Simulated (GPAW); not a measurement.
The P K edge of atom 4 in CaCd2P2 (P-3m1), with 3 Cd at 2.62 Å, 1 Cd at 2.79 Å and 3 Ca at 2.99 Å (7-fold, site symmetry 3m), was computed in 2 ways: full core hole (charged cell) and no core hole. Program and functional: GPAW, LDA, Gaussian full width 0.9 eV up to 4 eV, rising linearly to 3.5 eV at 25 eV; cells of 5 and 15 atoms (the run without a hole in the smaller).

Each run is counted from its own lowest empty level or Fermi level and scaled to a mean of 1 over its first 20 eV.

```csv
E (eV),run 1,run 2
-2.0,0.00,0.00
-1.5,0.00,0.00
-1.0,0.00,0.00
-0.5,0.00,0.00
0.0,0.03,0.04
0.5,0.29,0.24
1.0,1.03,0.74
1.5,1.54,1.30
2.0,1.58,1.60
2.5,1.49,1.30
3.0,1.39,1.08
3.5,1.38,1.05
4.0,1.39,1.08
4.5,1.52,1.32
5.0,1.90,1.69
5.5,2.05,1.89
6.0,1.73,1.95
6.5,1.39,1.77
7.0,1.19,1.48
7.5,1.04,1.22
8.0,0.95,1.08
8.5,0.90,1.09
9.0,0.81,1.09
9.5,0.74,1.00
10.0,0.74,0.90
10.5,0.78,0.84
11.0,0.83,0.82
11.5,0.86,0.84
12.0,0.87,0.89
12.5,0.84,0.93
13.0,0.81,0.93
13.5,0.80,0.91
14.0,0.80,0.86
14.5,0.80,0.80
15.0,0.79,0.76
15.5,0.76,0.73
16.0,0.73,0.73
16.5,0.71,0.74
17.0,0.69,0.72
17.5,0.67,0.69
18.0,0.67,0.65
18.5,0.66,0.62
19.0,0.67,0.60
19.5,0.70,0.61
20.0,0.76,0.64
20.5,0.83,0.70
21.0,0.92,0.77
21.5,1.00,0.85
22.0,1.08,0.93
22.5,1.14,1.00
23.0,1.18,1.06
23.5,1.19,1.09
24.0,1.19,1.10
24.5,1.17,1.10
25.0,1.15,1.10
25.5,1.13,1.10
26.0,1.10,1.10
26.5,1.08,1.11
27.0,1.05,1.11
27.5,1.02,1.10
28.0,0.98,1.08
28.5,0.93,1.03
29.0,0.88,0.97
29.5,0.82,0.90
30.0,0.78,0.84
30.5,0.74,0.79
```

Question: Which run is which?

Run 1: full core hole (charged cell) (area from −2 to 6 eV 8.2, main maxima 1.8 eV (1.59), 5.4 eV (2.06), 11.8 eV (0.87) and 23.6 eV (1.19)). Run 2: no core hole (area from −2 to 6 eV 7.1, main maxima 2.0 eV (1.60), 5.9 eV (1.95), 8.8 eV (1.10) and 12.8 eV (0.94)). With each curve scaled to its own mean, the area from −2 to 6 eV with the hole is 8.2 against 7.1, and the centre of weight from −1 to 20 eV moves by -0.2 eV: the hole pulls the absorber's empty states down.

Run times and hardware (GPAW, LDA, CaCd2P2, cutoff 430 eV), all on 4 MPI ranks of Arm Neoverse V2, shared host:

| run | atoms | k-mesh | spectrum's k-mesh | empty bands | core hole | wall time |
| --- | --- | --- | --- | --- | --- | --- |
| SCF | 5 | 7×7×4 | – | – | – | 21 s |
| core-level spectrum | 5 | 7×7×4 | 6×6×3 | 69 | – | 54 s |
| core-level spectrum | 15 | 3×3×3 | 4×4×4 | 201 | FCH | 10 min |

[Banner, clock and machine lines of the logs are left out without a mark of their own.]

[Logs are printed without paths, hosts, clocks, repeated set-up lines and the standing remarks that a program may print on its own settings, such as how far it seeks lower states.]

[Hosts, paths, dates, database ids (printed as entryN), source tags and the programs' standing remarks are cut or masked in the printed files.]

[Lists of maxima count a maximum above −3 eV only where it reaches 4 % of the highest in the window and stands out from its surroundings by 2 % of it (1.5 % where it reaches 55 %); shoulders and weaker maxima are passed over, and of the rest the first, up to two pre-edge ones and the few strongest are named.]
